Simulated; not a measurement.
# The substitutional impurity Tl_Al in Al2O3 (R-3c) at charge +1

One charge state (+1) of a substitutional impurity in Al2O3 (R-3c), run in a cell of 80 host atoms with 1 Al taken out and 1 Tl put in.

Program: an electronic-structure code. Level of theory: plane-wave PAW DFT, PBEsol; relaxation and single points of a defect supercell at fixed charge in a uniform background. Results are calculated unless marked as measured.

## Step 1: The starting structure

The cell holds 80 atoms: 31 Al, 1 Tl and 48 O. Cell: a = 10.278 Å, b = 10.278 Å, c = 10.278 Å, α = 55.3°, β = 55.3°, γ = 55.3°. It derives from Al2O3 (space group R-3c). Nearest the centre at fractional (0.426, 0.426, 0.426): Tl2 at 0.00 Å, O49 at 1.86 Å, O20 at 1.86 Å, O26 at 1.86 Å, O47 at 1.97 Å, O25 at 1.97 Å, O18 at 1.97 Å, Al1 at 2.66 Å. The cell carries charge +1.

Structure file:

```xyz
80
Lattice="4.7733 2.7559 8.6752 -4.7733 2.7559 8.6752 0.0000 -5.5117 8.6752" Properties=species:S:1:pos:R:3 pbc="T T T"
Al    0.0000    0.0000    8.4317
Tl    0.0000    0.0000   11.0876
Al    0.0000    0.0000    1.9253
Al    0.0000    0.0000    4.5811
O     0.9268   -1.3779    5.4220
O     1.6567    0.1137    7.5908
O    -1.6567   -0.1137    5.4220
O     0.7299    1.4916    5.4220
O    -0.7299   -1.4916    7.5908
O    -0.9268    1.3779    7.5908
Al    0.0000   -2.7559   12.7694
Al    0.0000   -2.7559   15.4252
Al    0.0000   -2.7559    6.2629
Al    0.0000   -2.7559    8.9188
O     0.9268   -4.1338    9.7597
O     1.6567   -2.6422   11.9285
O    -1.6567   -2.8696    9.7597
O     0.7299   -1.2642    9.7597
O    -0.7299   -4.2475   11.9285
O    -0.9268   -1.3779   11.9285
Al   -2.3867    1.3779   12.7694
Al   -2.3867    1.3779   15.4252
Al   -2.3867    1.3779    6.2629
Al   -2.3867    1.3779    8.9188
O    -1.4598    0.0000    9.7597
O    -0.7299    1.4916   11.9285
O    -4.0434    1.2642    9.7597
O    -1.6567    2.8696    9.7597
O    -3.1166   -0.1137   11.9285
O    -3.3135    2.7559   11.9285
Al   -2.3867   -1.3779   17.1070
Al   -2.3867   -1.3779   19.7628
Al   -2.3867   -1.3779   10.6005
Al   -2.3867   -1.3779   13.2564
O    -1.4598   -2.7559   14.0973
O    -0.7299   -1.2642   16.2661
O    -4.0434   -1.4916   14.0973
O    -1.6567    0.1137   14.0973
O    -3.1166   -2.8696   16.2661
O    -3.3135    0.0000   16.2661
Al    2.3867    1.3779   12.7694
Al    2.3867    1.3779   15.4252
Al    2.3867    1.3779    6.2629
Al    2.3867    1.3779    8.9188
O     3.3135    0.0000    9.7597
O     4.0434    1.4916   11.9285
O     0.7299    1.2642    9.7597
O     3.1166    2.8696    9.7597
O     1.6567   -0.1137   11.9285
O     1.4598    2.7559   11.9285
Al    2.3867   -1.3779   17.1070
Al    2.3867   -1.3779   19.7628
Al    2.3867   -1.3779   10.6005
Al    2.3867   -1.3779   13.2564
O     3.3135   -2.7559   14.0973
O     4.0434   -1.2642   16.2661
O     0.7299   -1.4916   14.0973
O     3.1166    0.1137   14.0973
O     1.6567   -2.8696   16.2661
O     1.4598    0.0000   16.2661
Al    0.0000    2.7559   17.1070
Al    0.0000    2.7559   19.7628
Al    0.0000    2.7559   10.6005
Al    0.0000    2.7559   13.2564
O     0.9268    1.3779   14.0973
O     1.6567    2.8696   16.2661
O    -1.6567    2.6422   14.0973
O     0.7299    4.2475   14.0973
O    -0.7299    1.2642   16.2661
O    -0.9268    4.1338   16.2661
Al    0.0000    0.0000   21.4446
Al    0.0000    0.0000   24.1004
Al    0.0000    0.0000   14.9382
Al    0.0000    0.0000   17.5940
O     0.9268   -1.3779   18.4349
O     1.6567    0.1137   20.6037
O    -1.6567   -0.1137   18.4349
O     0.7299    1.4916   18.4349
O    -0.7299   -1.4916   20.6037
O    -0.9268    1.3779   20.6037
```

The host's dielectric constants go in as inputs: (3.29, 3.29, 3.26) for the electrons alone, (9.66, 9.66, 11.75) with the ions, from a response run on this crystal (DFPT, PBEsol) at that run's own cell.

The cell's shortest repeat is 9.5 Å.

The run is spin-polarised, with the moment locked to 1 μB.

## Step 2: Relaxation, PBEsol

Random displacements of about 0.05 Å break the site symmetry at the start, so that the relaxation can reach a distorted minimum if there is one. Forces are taken at one point at (¼, ¼, ¼). The cell holds 1 electron fewer than the neutral one, with a uniform background that keeps it neutral on the whole. The electron count is odd, so at least one spin is unpaired; this run locks the moment at 1 μB.

qp1_M1.relax/input.yaml

```yaml
crystal:
  lattice:
    - [2.38665266, 1.37793456, 4.33762254]
    - [-2.38665266, 1.37793456, 4.33762254]
    - [0.0, -2.75586912, 4.33762254]
  atoms:
    - { symbol: Al, position: [0.6479532, 0.6479532, 0.6479532] }
    - { symbol: Al, position: [0.8520468, 0.8520468, 0.8520468] }
    - { symbol: Al, position: [0.1479532, 0.1479532, 0.1479532] }
    - { symbol: Al, position: [0.3520468, 0.3520468, 0.3520468] }
    - { symbol: O, position: [0.44416831, 0.05583169, 0.75] }
    - { symbol: O, position: [0.94416831, 0.25, 0.55583169] }
    - { symbol: O, position: [0.05583169, 0.75, 0.44416831] }
    - { symbol: O, position: [0.75, 0.44416831, 0.05583169] }
    - { symbol: O, position: [0.25, 0.55583169, 0.94416831] }
    - { symbol: O, position: [0.55583169, 0.94416831, 0.25] }
  supercell: [2, 2, 2]
  defects: [{ substitution: { at: 1, symbol: Tl } }]
total_charge: 1
basis:
  ecutwfc: 420
  xc_grid: 2
hamiltonian:
  xc: pbesol
  pseudopotentials: { kind: paw, paw: { folder: soft_1 }, xc_functional: pbe }
kpoints:
  mp_grid: { grid: [1, 1, 1], shift: [0.25, 0.25, 0.25] }
magnetization:
  spin_polarized: true
  initial_magnetization: 1
  spin_locking: { lock_magnetization: hard }
scf:
  occupations: { method: fixed }
  max_iter: 100
output:
  forces: true
  charged_corrections: { epsilon: [3.29, 3.29, 3.26], static_epsilon: [9.66, 9.66, 11.75] }
relax:
  f_tol: 0.02
  max_steps: 80
  random_displacement: { amplitude: 0.05, seed: 5013 }
checkpoint:
  write: "../qp1_M1.relax.run"
  compress: false
  write_wavefunctions: true
  write_every: 100000
```

Run with:

```
> dft run input.yaml --threads 4 --pin off --max-ram 7536MiB --backend cpu --events-out ev --progress --plain --runs-dir out
```

Numbers of over 12 decimals in the logs are rounded to 6 here.

The log of the run:

```text
[... repeated set-up lines and file paths are left out, and long positions are rounded to six places ...]
Engine: dft, aarch64-unknown-linux-gnu
Pseudopotentials: kind: paw
Pseudopotential: Al, paw, valence charge 3, recommended cutoff 420 eV (normal), soft_1/Al.paw
Pseudopotential: Tl, paw, valence charge 13, recommended cutoff 420 eV (normal), soft_1/Tl.paw
Pseudopotential: O, paw, valence charge 6, recommended cutoff 420 eV (normal), soft_1/O.paw
Functional definition: PBEsol
  exchange = pbesol_x
  correlation = pbesol_c
Crystal: 80 atoms, lattice volume = 684.717 Å³
Basis set: ecut = 420 eV, 13355 PW (Γ), exchange–correlation on 144×144×144 points (8 copies of the dense FFT grid, shifted against one another)
Bands: 277, of which v1, the nominal top of the filled ones, is band 197 counted from 1 (196 counted from 0)
Symmetry: 1 space group operations
k-points: 1
Non-local potential: Al, projectors of the file, l = 0: 2, l = 1: 2, l = 2: 1
Non-local potential: Tl, projectors of the file, l = 0: 2, l = 1: 2, l = 2: 2, l = 3: 1
Non-local potential: O, projectors of the file, l = 0: 2, l = 1: 2, l = 2: 1
PAW form: soft (Blöchl's): semilocal exchange-correlation on the pseudo side does not see the compensation charge
PAW frozen core: Al, regenerated for the run's functional, and the local potential with it (the file was generated under x = pbe(κ = 0.804, μ = 0.219515), c = pbe(β = 0.066725))
PAW frozen core: Tl, regenerated for the run's functional, and the local potential with it (the file was generated under x = pbe(κ = 0.804, μ = 0.219515), c = pbe(β = 0.066725))
PAW frozen core: O, regenerated for the run's functional, and the local potential with it (the file was generated under x = pbe(κ = 0.804, μ = 0.219515), c = pbe(β = 0.066725))
PAW one-centre angular grid: Al, 110 points (default); XC on 64 Gauss nodes
PAW one-centre angular grid: Tl, 590 points (default); XC on 64 Gauss nodes
PAW one-centre angular grid: O, 110 points (default); XC on 64 Gauss nodes
Initial density: superposition of atomic densities (chi_scale 0.1, normalization cell, long waves kept (reshape's long-wave potential 0.46 eV rms))
Starting moments: Σ|m| = 1 μB on 80 of 80 sites
Initial wavefunctions: pseudopotential atomic-orbital guess
Functional: x = pbesol(κ = 0.804, μ = 0.123457), c = pbesol(β = 0.046)
SCF iter   1: F=—  HF=-54626.852926 eV  |F-HF|=—  |Δ(HF+E_count)|=         —  Δρ=6.14e-2 (↑6.14e-2 ↓6.05e-2)  dr2=1.03e2  dr2_m=8.54e-2  M=1.000 μB ∫|m|=1.008 μB  β_m=0.30  ethr=3.10e-3  ⟨swp⟩=5.0  Hψ=1796  notcnv=0  defer=156
preconditioner: auto → Resta (q_TF=auto, 2.487 Å⁻¹)  ε∞=3.3  [insulator: Δε(μ)=0.046 eV  Ē_g=18.444 eV  n_scr=174 (ndim 8)  ℏωp=28.1 eV  f_vac=0.000  ε∞_Penn≈3.3]
spin=Collinear: Resta preconditioning applied to the charge; magnetization (m = ρ↑ − ρ↓) channel mixes plain (no charge-response kernel on spin).
SCF iter   2: F=—  HF=-54604.644196 eV  |F-HF|=—  |Δ(HF+E_count)|=    2.22e1  Δρ=3.03e-2 (↑3.03e-2 ↓3.01e-2)  dr2=2.59e1  dr2_m=1.38e-1  M=1.000 μB ∫|m|=1.036 μB  β_m=0.43  ethr=3.10e-3  ⟨swp⟩=2.5  Hψ=972  notcnv=0  defer=157
SCF iter   3: F=—  HF=-54597.918360 eV  |F-HF|=—  |Δ(HF+E_count)|=    6.73e0  Δρ=1.80e-2 (↑1.34e-2 ↓1.80e-2)  dr2=3.97e0  dr2_m=1.98e-1  M=1.000 μB ∫|m|=1.191 μB  β_m=0.51  ethr=3.10e-3  ⟨swp⟩=3.0  Hψ=797  notcnv=0  defer=157
SCF iter   4: F=—  HF=-54597.579478 eV  |F-HF|=—  |Δ(HF+E_count)|=   3.39e-1  Δρ=1.35e-2 (↑7.62e-3 ↓1.35e-2)  dr2=2.15e0  dr2_m=1.20e-1  M=1.000 μB ∫|m|=1.095 μB  β_m=0.48  ethr=1.01e-3  ⟨swp⟩=2.5  Hψ=916  notcnv=0  defer=157
SCF iter   5: F=—  HF=-54597.231838 eV  |F-HF|=—  |Δ(HF+E_count)|=   3.48e-1  Δρ=5.88e-3 (↑2.48e-3 ↓5.88e-3)  dr2=3.24e-1  dr2_m=4.07e-2  M=1.000 μB ∫|m|=1.094 μB  β_m=0.48  ethr=5.48e-4  ⟨swp⟩=3.0  Hψ=695  notcnv=0  defer=157
SCF iter   6: F=—  HF=-54597.250859 eV  |F-HF|=—  |Δ(HF+E_count)|=   1.90e-2  Δρ=8.61e-3 (↑1.55e-3 ↓8.61e-3)  dr2=6.26e-1  dr2_m=9.48e-2  M=1.000 μB ∫|m|=1.101 μB  β_m=0.35  ethr=8.25e-5  ⟨swp⟩=2.0  Hψ=772  notcnv=0  defer=157
SCF iter   7: F=—  HF=-54597.204371 eV  |F-HF|=—  |Δ(HF+E_count)|=   4.65e-2  Δρ=1.78e-3 (↑7.85e-4 ↓1.78e-3)  dr2=2.28e-2  dr2_m=5.70e-3  M=1.000 μB ∫|m|=1.084 μB  β_m=0.52  ethr=8.25e-5  ⟨swp⟩=2.0  Hψ=408  notcnv=0  defer=157
SCF iter   8: F=—  HF=-54597.212043 eV  |F-HF|=—  |Δ(HF+E_count)|=   7.67e-3  Δρ=4.77e-3 (↑3.26e-4 ↓4.77e-3)  dr2=1.78e-1  dr2_m=3.31e-2  M=1.000 μB ∫|m|=1.085 μB  β_m=0.52  ethr=5.79e-6  ⟨swp⟩=2.5  Hψ=947  notcnv=0  defer=157
SCF iter   9: F=—  HF=-54597.207958 eV  |F-HF|=—  |Δ(HF+E_count)|=   4.08e-3  Δρ=1.60e-3 (↑1.83e-4 ↓1.60e-3)  dr2=1.86e-2  dr2_m=4.12e-3  M=1.000 μB ∫|m|=1.079 μB  β_m=0.46  ethr=5.79e-6  ⟨swp⟩=2.5  Hψ=551  notcnv=0  defer=157
SCF iter  10: F=—  HF=-54597.207862 eV  |F-HF|=—  |Δ(HF+E_count)|=   9.65e-5  Δρ=9.48e-4 (↑9.64e-5 ↓9.48e-4)  dr2=6.69e-3  dr2_m=1.44e-3  M=1.000 μB ∫|m|=1.078 μB  β_m=0.61  ethr=4.73e-6  ⟨swp⟩=1.0  Hψ=401  notcnv=0  defer=156
SCF iter  11: F=—  HF=-54597.208305 eV  |F-HF|=—  |Δ(HF+E_count)|=   4.43e-4  Δρ=1.68e-4 (↑3.61e-5 ↓1.68e-4)  dr2=2.38e-4  dr2_m=3.95e-5  M=1.000 μB ∫|m|=1.077 μB  β_m=0.58  ethr=1.70e-6  ⟨swp⟩=1.0  Hψ=554  notcnv=0  defer=156
SCF iter  12: F=—  HF=-54597.208312 eV  |F-HF|=—  |Δ(HF+E_count)|=   6.80e-6  Δρ=1.65e-4 (↑1.21e-5 ↓1.65e-4)  dr2=2.14e-4  dr2_m=4.08e-5  M=1.000 μB ∫|m|=1.077 μB  β_m=0.66  ethr=6.06e-8  ⟨swp⟩=2.0  Hψ=404  notcnv=0  defer=156
SCF iter  13: F=—  HF=-54597.208309 eV  |F-HF|=—  |Δ(HF+E_count)|=   3.35e-6  Δρ=5.70e-5 (↑5.94e-6 ↓5.70e-5)  dr2=2.36e-5  dr2_m=5.18e-6  M=1.000 μB ∫|m|=1.076 μB  β_m=0.59  ethr=5.45e-8  ⟨swp⟩=1.0  Hψ=401  notcnv=0  defer=155
SCF iter  14: F=—  HF=-54597.208308 eV  |F-HF|=—  |Δ(HF+E_count)|=   3.25e-7  Δρ=3.95e-5 (↑1.85e-6 ↓3.95e-5)  dr2=1.19e-5  dr2_m=2.38e-6  M=1.000 μB ∫|m|=1.076 μB  β_m=0.63  ethr=2.54e-9  ⟨swp⟩=3.0  Hψ=1241  notcnv=0
SCF iter  15: F=—  HF=-54597.208308 eV  |F-HF|=—  |Δ(HF+E_count)|=   2.70e-7  Δρ=7.51e-6 (↑1.36e-6 ↓7.51e-6)  dr2=4.58e-7  dr2_m=7.36e-8  M=1.000 μB ∫|m|=1.076 μB  β_m=0.52  ethr=2.54e-9  ⟨swp⟩=2.5  Hψ=956  notcnv=0
SCF iter  16: F=-54597.208308 eV  HF=-54597.208308 eV  |F-HF|=1.89e-8  |Δ(HF+E_count)|=   1.99e-8  Δρ=1.62e-6 (↑4.88e-7 ↓1.62e-6)  dr2=2.48e-8  dr2_m=3.43e-9  M=1.000 μB ∫|m|=1.076 μB  ethr=1.17e-10  ⟨swp⟩=2.0  Hψ=707  notcnv=0
SCF 1 converged in 16 iterations: F = -54597.208308 eV  dr2 = 2.48e-8
  greatest PAW one-centre occupation: 0.987 electrons in one spin orbital (limit 2), on the Tl atom at site 1 (counted from 0), in its partial waves of l = 2
[...]
relax step   5: F+E_penalty+E_count = -54603.97883523 eV  Δ(F+E_penalty+E_count) = -6.287e-3 eV  max|allowed force component| = 3.364e-2 eV/Å  Δτ_max = 0.0133 Å  (10 SCF iters, dr2 threshold 1.44e-6 eV, accepted)
SCF iter   1: F=—  HF=-54603.978855 eV  |F-HF|=—  |Δ(HF+E_count)|=         —  Δρ=3.45e-4 (↑8.81e-5 ↓3.45e-4)  dr2=1.11e-3  dr2_m=1.68e-4  M=1.000 μB ∫|m|=1.099 μB  β_m=0.30  ethr=9.10e-7  ⟨swp⟩=4.0  Hψ=1083  notcnv=0  defer=157
SCF iter   2: F=—  HF=-54603.978868 eV  |F-HF|=—  |Δ(HF+E_count)|=   1.28e-5  Δρ=3.84e-4 (↑9.53e-5 ↓3.84e-4)  dr2=1.62e-3  dr2_m=1.61e-4  M=1.000 μB ∫|m|=1.099 μB  β_m=0.23  ethr=2.82e-7  ⟨swp⟩=1.5  Hψ=587  notcnv=0  defer=150
SCF iter   3: F=—  HF=-54603.978759 eV  |F-HF|=—  |Δ(HF+E_count)|=   1.09e-4  Δρ=8.36e-5 (↑5.90e-5 ↓8.36e-5)  dr2=9.73e-5  dr2_m=1.01e-5  M=1.000 μB ∫|m|=1.099 μB  β_m=0.43  ethr=2.82e-7  ⟨swp⟩=1.0  Hψ=404  notcnv=0  defer=150
SCF iter   4: F=—  HF=-54603.979224 eV  |F-HF|=—  |Δ(HF+E_count)|=   4.65e-4  Δρ=4.72e-5 (↑1.14e-5 ↓4.72e-5)  dr2=2.20e-5  dr2_m=3.27e-6  M=1.000 μB ∫|m|=1.099 μB  β_m=0.47  ethr=2.48e-8  ⟨swp⟩=2.0  Hψ=701  notcnv=0  defer=150
SCF iter   5: F=—  HF=-54603.979222 eV  |F-HF|=—  |Δ(HF+E_count)|=   1.35e-6  Δρ=1.86e-5 (↑6.63e-6 ↓1.86e-5)  dr2=3.65e-6  dr2_m=4.70e-7  M=1.000 μB ∫|m|=1.099 μB  β_m=0.49  ethr=5.59e-9  ⟨swp⟩=1.5  Hψ=406  notcnv=0  defer=150
SCF iter   6: F=—  HF=-54603.979223 eV  |F-HF|=—  |Δ(HF+E_count)|=   5.74e-7  Δρ=3.82e-5 (↑7.13e-6 ↓3.82e-5)  dr2=1.47e-5  dr2_m=1.72e-6  M=1.000 μB ∫|m|=1.099 μB  β_m=0.34  ethr=9.28e-10  ⟨swp⟩=2.0  Hψ=742  notcnv=0  defer=150  recentre
SCF iter   7: F=—  HF=-54603.979222 eV  |F-HF|=—  |Δ(HF+E_count)|=   7.72e-7  Δρ=1.10e-5 (↑3.50e-6 ↓1.10e-5)  dr2=1.26e-6  dr2_m=1.53e-7  M=1.000 μB ∫|m|=1.099 μB  β_m=0.35  ethr=9.28e-10  ⟨swp⟩=2.0  Hψ=618  notcnv=0  defer=150
iter 8 did not close the SCF: its close was put off for a magnetic moment that had not settled (scf_convergence_deferred on its scf_iter line)
SCF iter   8: F=-54603.979222 eV  HF=-54603.979222 eV  |F-HF|=1.97e-8  |Δ(HF+E_count)|=   8.56e-8  Δρ=1.88e-6 (↑1.11e-6 ↓1.88e-6)  dr2=4.11e-8  dr2_m=6.79e-9  M=1.000 μB ∫|m|=1.099 μB  β_m=0.51  ethr=2.54e-11  ⟨swp⟩=2.0  Hψ=1359  notcnv=0
iter 9 did not close the SCF: its close was put off for a magnetic moment that had not settled (scf_convergence_deferred on its scf_iter line)
SCF iter   9: F=-54603.979222 eV  HF=-54603.979222 eV  |F-HF|=3.85e-9  |Δ(HF+E_count)|=  3.78e-10  Δρ=7.91e-7 (↑4.06e-7 ↓7.91e-7)  dr2=7.07e-9  dr2_m=9.59e-10  M=1.000 μB ∫|m|=1.099 μB  β_m=0.51  ethr=1.05e-11  ⟨swp⟩=1.0  Hψ=1259  notcnv=0
SCF iter  10: F=-54603.979222 eV  HF=-54603.979222 eV  |F-HF|=1.89e-9  |Δ(HF+E_count)|=  1.16e-10  Δρ=4.50e-7 (↑1.62e-7 ↓4.50e-7)  dr2=2.39e-9  dr2_m=2.09e-10  M=1.000 μB ∫|m|=1.099 μB  ethr=1.80e-12  ⟨swp⟩=1.0  Hψ=1253  notcnv=0
SCF 6 converged in 10 iterations: F = -54603.979222 eV  dr2 = 2.39e-9
relax step   6: F+E_penalty+E_count = -54603.97922213 eV  Δ(F+E_penalty+E_count) = -3.869e-4 eV  max|allowed force component| = 6.249e-3 eV/Å  Δτ_max = 0.0023 Å  (10 SCF iters, accepted)
NSCF: frozen V_eff on 1 k-points
the band table was solved once a step of the walk had ended and its energy, with any forces and stress, was formed, with the checks that follow a solve (2850 applications of the Hamiltonian). They found nothing against the state; [...]
SCF converged after 10 iterations
Stability checked in part: among states of this total moment the steps that led to this state did not find it unstable. No probe was made; neither looks for a lower state of another moment (fixed_total_moment; see scf.lower_state_search)
Magnetization: 1.0000 μB (197.0000 up, 196.0000 down)
Absolute magnetization: 1.1003 μB (∫|ρ↑−ρ↓|, with the PAW one-centre terms)
Spin contamination: 0.0009 ħ² per cell (⟨S²⟩ above its minimum at these occupations)
Per-site moments (μB) at R_I (Å): [(-0.000588305, 0.765245), (0.050140, 0.847176), (-0.000101095, 0.767146), [... 77 left out ...]
Free energy (F): -54603.979222 eV
Harris-Foulkes:  -54603.979222 eV  (|F-HF|=1.89e-9)
Internal energy: -54603.979222 eV  (E = F + TS)
E sigma→0 (E₀):  -54603.979222 eV
Fermi energy:    8.039892 (↑ 7.925525, ↓ 8.039892) eV
--- Per-component energies (eV) ---
  E_band       = 542.228266
  E_kinetic    = 9335.396614
  E_local      = -16450.658754  (includes V_loc(G=0)·N_el)
  E_nonlocal   = 3140.287198
  E_hartree    = 6242.757680
  E_xc         = -4814.443341
  E_vxc        = -5493.076847  (∫ρ·V_xc dr)
  E_paw        = -31769.862382  (= ΣΔE_a)
  E_vpaw       = -2475.273283  (= ΣTr[D̂ρ^β])
  E_aug_tail   = 0.037900  (compensation charges beyond the density's cutoff)
  E_ewald      = -20289.819602
  E_core_change = 2.325463  (= ΣΔE_core)
  E_smearing   = -0.000000  (= −TS)
  E_closure    = 0.000000  (closes the sum)
  E_deformation_potential = 18.863444  (in the stress; not in F)
  Σ components = -54603.979222   (vs F -54603.979222, Δ=0.00e0)
--- Forces (eV/Å), atoms counted from 1 ---
  atom   1  Al     0.00412777    -0.00210873    -0.00081130
  atom   2  Tl     0.00107615     0.00020018     0.00066580
  [... 15 atoms left out ...]
  atom  18  O     -0.00066494    -0.00051047    -0.00023318
  [... 1 atom left out ...]
  atom  20  O     -0.00074141    -0.00177072    -0.00029938
  [... 4 atoms left out ...]
  atom  25  O     -0.00088845    -0.00155412    -0.00002314
  atom  26  O     -0.00072290    -0.00085771    -0.00079489
  [... 20 atoms left out ...]
  atom  47  O      0.00022047     0.00133845    -0.00171622
  [... 1 atom left out ...]
  atom  49  O      0.00116962    -0.00083429    -0.00193471
  [... 3 atoms left out ...]
  atom  53  Al    -0.00498098    -0.00148609    -0.00337744
  [... 9 atoms left out ...]
  atom  63  Al    -0.00078316    -0.00069413     0.00432579
  [... 17 atoms left out ...]
  max |Σ_I F_I| component: 7.30e-6 eV/Å
--- Charged-cell corrections in eV (Makov–Payne, q = +1.000 e, ε = [9.660, 9.660, 11.750]) ---
  F (periodic)     = -54603.979222  (uncorrected; the corrections below are reported, never added to it)
  E_corr1          = +0.228800  (monopole, q²α_M/2ε̄L, of the cell on which ε is isotropic)
  F Makov-Payne    = -54603.750422  (F + E_corr1; no measured alignment; for a localised charge, not one spread in a band: unchecked)
  no potential alignment in this run, which stands beside a crystal: run the host's input off dft write-host-input, and read the two finished runs by dft place-levels (neither reads a slab, a wire or a sheet, whose cell leaves a vacuum)
--- Band table (eV) ---
  k-point 0 ↑: bands = ["-11.3438", "-10.8151", "-10.5744", "-10.5457", [... 269 left out ...] "20.8196", "20.9649", "20.9730", "20.9914"]
  k-point 0 ↓: bands = ["-11.3104", "-10.7836", "-10.5059", "-10.4718", [... 269 left out ...] "20.8285", "20.9712", "20.9786", "20.9992"]
--- Relaxed structure (6 steps of the walk, 6 accepted, 0 SCFs on fresh bases) ---
  F+E_penalty+E_count = -54603.97922213 eV   max|allowed force component| = 6.249e-3 eV/Å
  atoms:
    - { symbol: Al, position: [0.323581, 0.322553, 0.323533] }
    - { symbol: Tl, position: [0.434508, 0.433357, 0.434416] }
    [... 15 atoms left out ...]
    - { symbol: O, position: [0.379161, 0.204429, 0.529433] }
    [... 1 atom left out ...]
    - { symbol: O, position: [0.250015, 0.472937, 0.656168] }
    [... 4 atoms left out ...]
    - { symbol: O, position: [0.205555, 0.528353, 0.379065] }
    - { symbol: O, position: [0.474051, 0.655142, 0.249958] }
    [... 20 atoms left out ...]
    - { symbol: O, position: [0.529480, 0.378028, 0.205500] }
    [... 1 atom left out ...]
    - { symbol: O, position: [0.656280, 0.248871, 0.473982] }
    [... 3 atoms left out ...]
    - { symbol: Al, position: [0.579685, 0.062224, 0.577236] }
    [... 9 atoms left out ...]
    - { symbol: Al, position: [0.577288, 0.578464, 0.063291] }
    [... 17 atoms left out ...]
```

Elapsed: 2.6 min, on 4 threads of Arm Neoverse V1, shared host; peak memory 2.3 GiB.

The steps of the relaxation:

| step | energy less that of the first step (eV) | largest force component (eV/Å) |
| --- | --- | --- |
| 1 | 0.0000 | 8.6275 |
| 2 | -5.4509 | 2.4386 |
| 3 | -6.6250 | 0.5493 |
| 4 | -6.7642 | 0.1519 |
| 5 | -6.7705 | 0.0336 |
| 6 | -6.7709 | 0.0062 |

The atoms that moved most (Å, from the sites as typed, ahead of the random displacement, the mean shift of all atoms taken out):

| atom | dx | dy | dz | length |
| --- | --- | --- | --- | --- |
| O49 | 0.283 | -0.002 | 0.035 | 0.285 |
| O26 | -0.140 | 0.245 | 0.035 | 0.285 |
| O20 | -0.143 | -0.244 | 0.035 | 0.284 |
| Tl2 | 0.000 | 0.000 | 0.209 | 0.209 |
| O25 | -0.086 | -0.064 | -0.105 | 0.150 |
| O18 | 0.099 | -0.043 | -0.104 | 0.150 |
| O47 | -0.012 | 0.107 | -0.105 | 0.150 |
| Al53 | 0.078 | -0.032 | -0.025 | 0.088 |

The largest force component ends at 0.0062 eV/Å, within the tolerance of 0.02 eV/Å. The energy fell by 6.77 eV, counted from the randomly displaced start.

Neighbours of Tl2 at the end:

| atom | distance (Å) |
| --- | --- |
| O20 | 2.054 |
| O26 | 2.054 |
| O49 | 2.054 |
| O47 | 2.256 |
| O18 | 2.256 |
| O25 | 2.257 |
| Al1 | 2.886 |
| Al33 | 2.929 |
| Al63 | 2.929 |
| Al53 | 2.929 |

(Part 1 of 2 ends here.)

[Logs are printed without paths, hosts, clocks, repeated set-up lines and the standing remarks that a program may print on its own settings, such as how far it seeks lower states.]

[Hosts, paths, dates, database ids (printed as entryN), source tags and the programs' standing remarks are cut or masked in the printed files.]

[A defect's name tells the site on which it was built; relaxed atoms can leave that site.]

[For some hosts the program warned that the k-mesh of the response run may be too coarse for force constants and the static dielectric constant; such warnings are not shown here.]
